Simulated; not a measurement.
# Bands by layer and vacuum level of monolayer Hf3Te2, part 4 of 4

How far below the vacuum do the levels of monolayer Hf3Te2 lie, and where along the normal do they sit?

DFT, PBEsol, plane-wave PAW, default files, scalar-relativistic (the session's first sound run).

So far, work function, upper face (eV): step 3 (relaxing the atoms, PBEsol) 4.06; step 4 (layer-resolved bands, DOS and potential, PBEsol) 4.02; step 5 (with spin–orbit coupling, PBEsol spin-orbit) 4.00; step 6 (density and potential on the grid, PBEsol) 4.02.

## 7. Other settings: scf.mixing.algorithm = "msr1" and scf.mixing.beta = 0.2

This step: DFT, PBEsol, plane-wave PAW, default files, scalar-relativistic; changed: scf.mixing.algorithm = "msr1", scf.mixing.beta = 0.2.

Some settings are changed to see whether the read-outs move.

File input.yaml:

```yaml
crystal:
  lattice:
    - [3.6259211392, 0.0, 0.0]
    - [0.0, 3.6259211392, 0.0]
    - [0.0, 0.0, 21.0823554049]
  atoms:
    - { symbol: Te, position: [0.0, 0.0, 0.642860335] }
    - { symbol: Hf, position: [0.5, 0.5, 0.5800903855] }
    - { symbol: Hf, position: [0.0, 0.0, 0.5] }
    - { symbol: Hf, position: [0.5, 0.5, 0.4199096145] }
    - { symbol: Te, position: [0.0, 0.0, 0.357139665] }
kpoints:
  mp_grid: { grid: [10, 10, 1] }
scf:
  occupations: { method: fermi_dirac, width: 0.05 }
  n_extra_bands: 8
  mixing: { algorithm: msr1, beta: 0.2 }
hamiltonian:
  xc: pbesol
  pseudopotentials: { kind: paw }
output:
  forces: true
  write_potential: true
  volumetric_format: []
  dos:
    projected: true
    de: 0.05
    e_range: [-30, 12]
    method: { smearing: { sigma: 0.15, scheme: gaussian } }
```

Command:

```console
$ dft run input.yaml --threads 4 --pin off --max-ram 8192MiB --backend cpu --events-out ev --progress --plain --runs-dir out
```

Numbers of over 12 decimals in the logs are rounded to 6 here.

What it wrote:

```text
[...]
Crystal: 5 atoms, lattice volume = 277.176 Å³
Basis set: ecut = 420 eV, 5383 PW (Γ), exchange–correlation on 50×50×288 points (8 copies of the dense FFT grid, shifted against one another)
Bands: 63, of which v1, the nominal top of the filled ones, is band 55 counted from 1 (54 counted from 0)
Symmetry: 16 space group operations
[...]
k-points: 21 of 100
[...]
SCF iter   1: F=—  HF=-60600.113321 eV  |F-HF|=—  |Δ(HF+E_count)|=         —  Δρ=3.62e-3  dr2=1.48e-1  ethr=1.77e-3  ⟨swp⟩=7.6  Hψ=5089  notcnv=0  defer=1
[...]
SCF iter   8: F=-60600.095112 eV  HF=-60600.095112 eV  |F-HF|=1.22e-7  |Δ(HF+E_count)|=   2.24e-7  Δρ=6.68e-6  dr2=6.56e-8  ethr=9.09e-11  ⟨swp⟩=17.8  Hψ=12066  notcnv=0
SCF 1 converged in 8 iterations: F = -60600.095112 eV  dr2 = 6.56e-8
  Residual-converged pass: ⟨swp⟩=1.0  Hψ=1408  notcnv=0  max |occ|·‖R‖ = 7.0e-9 eV (tolerance 1.0e-8 eV)  dr2=6.56e-8  dr2_onsite=4.39e-8  max |Δocc| = 6.4e-11
[...]
SCF converged after 8 iterations
Free energy (F): -60600.095112 eV
[...]
Internal energy: -60600.077898 eV  (E = F + TS)
E sigma→0 (E₀):  -60600.086505 eV
Entropy (-TS):   -0.017214 eV (-3.443 meV/atom)
Fermi energy:    4.812692 eV
[...]
--- Forces (eV/Å), atoms counted from 1 ---
  atom   1  Te    -0.00000000     0.00000000     0.13900207
  atom   2  Hf     0.00000000     0.00000000    -0.07854489
  atom   3  Hf     0.00000000     0.00000000     0.00000000
  atom   4  Hf     0.00000000     0.00000000     0.07854489
  atom   5  Te    -0.00000000     0.00000000    -0.13900207
  max |Σ_I F_I| component: 2.78e-17 eV/Å
--- Band table (eV; the first three rows and the last of 21) ---
  k-point 0: bands = [... 51 lower, 3.4379, 3.4379, 3.7549, 6.0541, 6.1167, 6.1167, 6.4242, 6.9424, ... 4 higher]
  k-point 1: bands = [... 51 lower, 3.3283, 3.3818, 4.2440, 5.7954, 5.9968, 6.1556, 6.2085, 7.0213, ... 4 higher]
  k-point 2: bands = [... 51 lower, 3.1968, 3.4820, 4.5679, 5.5861, 5.6052, 5.9618, 6.1811, 6.6407, ... 4 higher]
  k-point 20: bands = [... 51 lower, 2.4445, 4.1534, 4.1534, 4.6935, 4.6935, 5.7863, 6.8317, 8.1863, ... 4 higher]
```

Elapsed: 2.4 s, on 4 threads of AMD EPYC 9B45 (Zen 5), shared host; peak memory 0.93 GiB.

This step gave:

```yaml
smearing_term_ts: 0.01721 eV
```

The DOS has structure finer than the step of the table below, so its rows give means over 2 eV, whole bins alone (the curve runs from -30.0 to 2.33 eV). Peaks (eV: height): total -11.9: 96.0, -11.4: 47.0; Hf 4f -11.9: 93.6, -11.3: 44.4; Hf 5d -1.0: 3.98, -0.5: 5.20, 0.8: 3.12, 1.4: 4.19; Te 5p -4.3: 2.77, -3.4: 3.19, -2.7: 2.10, -2.3: 2.13; Te 5s -12.0: 2.11, -11.6: 2.56.

* holds the states left over by the projection beside any projected weight of its own. Table of DOS by E, zero at the Fermi level; means over each step; 7 of 9 lines; values in states/eV/cell:

| E (eV) | total | Hf 4f | Hf 5d | Te 5p | Te 5s | Hf 6s | Hf 6p* |
| --- | --- | --- | --- | --- | --- | --- | --- |
| -16 | 0 | 0 | 0 | 0 | 0 | 0 | 0 |
| -14 | 0.00149 | 0 | 6.4e-5 | 6.3e-6 | 9.7e-4 | 4.1e-4 | 4.6e-6 |
| -12 | 22.9 | 20.9 | 0.218 | 0.0440 | 1.47 | 0.186 | 0.0195 |
| -10 | 0.128 | 0.0540 | 0.0137 | 9.0e-4 | 0.0590 | 3.9e-4 | 5.3e-4 |
| -8 | 0 | 0 | 0 | 0 | 0 | 0 | 0 |
| -6 | 1.14 | 7.5e-4 | 0.189 | 0.603 | 0.0463 | 0.279 | 0.0186 |
| -4 | 3.19 | 0.00228 | 0.840 | 1.93 | 0.0763 | 0.274 | 0.0631 |
| -2 | 3.43 | 0.00266 | 1.67 | 1.42 | 0.0426 | 0.221 | 0.0802 |
| 0 | 3.45 | 0.00198 | 2.82 | 0.332 | 0.0305 | 0.121 | 0.147 |

This run's widths, added to any smearing of the DOS itself: Gaussian 0.3 eV, Lorentzian 0.1 eV plus 0.05 an eV of depth. The intensity by binding energy, zero at the Fermi level; values in % of the maximum within 13 eV:

| binding energy (eV) | 21.2 eV | 100 eV | 600 eV | 1486.7 eV | 5414.7 eV |
| --- | --- | --- | --- | --- | --- |
| 0 | 35.3 | 1.39 | 0.381 | 1.04 | 4.74 |
| 2 | 67.2 | 2.15 | 0.762 | 2.03 | 11.0 |
| 4 | 43.6 | 1.38 | 0.718 | 1.56 | 8.47 |
| 6 | 13.2 | 0.865 | 0.682 | 0.960 | 3.52 |
| 8 | 0.735 | 1.30 | 1.30 | 1.32 | 1.52 |
| 10 | 0.298 | 6.43 | 6.52 | 6.57 | 6.89 |
| 12 | - | 85.6 | 85.0 | 84.9 | 85.6 |
| 14 | - | 3.32 | 3.30 | 3.32 | 3.61 |
| 16 | - | 0.940 | 0.934 | 0.945 | 1.08 |
| 18 | - | 0.443 | 0.437 | 0.447 | 0.587 |
| 20 | - | 0.262 | 0.254 | 0.268 | 0.448 |
| 22 | - | 0.181 | 0.169 | 0.189 | 0.458 |
| 24 | - | 0.147 | 0.125 | 0.159 | 0.628 |
| 26 | - | 0.158 | 0.109 | 0.185 | 1.23 |
| 28 | - | 0.346 | 0.160 | 0.447 | 4.41 |

Maxima picked by a test of local sharpness, so broad peaks and shoulders can be missing; peaks within 0.45 eV of a curve's cut are left out. Valence peaks, by row:

| photon energy (eV) | binding energy (eV) | height (% of the maximum within 13 eV) | main shell | its share (%) |
| --- | --- | --- | --- | --- |
| 21.2 | 4.3 | 52.35 | Te 5p | 58.05 |
| 21.2 | 3.4 | 54.1 | Te 5p | 57.95 |
| 21.2 | 2.15 | 69.09 | Hf 5d | 62.2 |
| 21.2 | 0.45 | 100 | Hf 5d | 93.43 |
| 100 | 11.75 | 100 | Hf 4f | 98.33 |
| 600 | 11.75 | 100 | Hf 4f | 99.59 |
| 1487 | 11.75 | 100 | Hf 4f | 98.91 |
| 5415 | 11.75 | 100 | Hf 4f | 89.3 |
| 5415 | 4.3 | 10.21 | Te 5p | 58.42 |
| 5415 | 3.4 | 10.04 | Te 5p | 61.32 |
| 5415 | 2.15 | 11.35 | Hf 5d | 45.07 |
| 5415 | 0.45 | 13.05 | Hf 5d | 85.3 |

Spectra as before, but with a recipe of its own (widths, and in some runs the light), which changes peak heights and what is resolved: Gaussian 0.3 eV, Lorentzian 0.1 eV plus 0.05 times the binding energy, linear light, analyser at 10°, emission 45° from the normal, Fermi edge at 300 K; some photon energies differ too.

The work function move by 0.00 eV at most against the base run, and the converged energy is the same to the last digits.

## 8. Summary of results

```yaml
work_function: 4.02 eV
hf_5d_centre_of_the_filled_part_above_minus_10_ev_from_the_plotted_curve_layer_3: -1.56 eV
```

In words: The Fermi level of monolayer Hf3Te2 lies 4.02 eV below the vacuum. At 21.2 eV the valence spectrum has its highest listed peaks within 9.95 eV at 0.5 eV (Hf 5d), 0.9 eV (Hf 5d), 2.1 eV (Hf 5d), 3.4 eV (Te 5p) and 4.3 eV (Te 5p). At 1486.7 eV the valence spectrum has its highest listed peak within 13 eV at 11.8 eV (Hf 4f). The shell named is the one with most of the intensity, cross sections included, not always the one with most states there. In the main run, from 1486.7 eV towards hard X-rays the Te 5s share grows by 16 points, as its cross section falls more slowly with photon energy than those of the shells it gains on. With spin-orbit coupling on, the work function moves from 4.02 to 4.00 eV. The structure comes from a computed Materials Project entry, not from a measurement. Semilocal functionals put filled localised shells such as Hf 4f too near the top of the filled states. The window's lower edge cuts through the Hf 5p line, so its counts, centres and shares of the area are artefacts of the cut. Small or evenly spaced maxima in the DOS and spectra can be ripples of the k-mesh.

[Logs are printed without paths, hosts, clocks, repeated set-up lines and the standing remarks that a program may print on its own settings, such as how far it seeks lower states.]

[Hosts, paths, dates, database ids (printed as entryN), source tags and the programs' standing remarks are cut or masked in the printed files.]

[Maps of the electrostatic potential energy from the program leave out the sawtooth potential of an applied field or a dipole correction, so their vacuum need not be flat; work functions include it.]
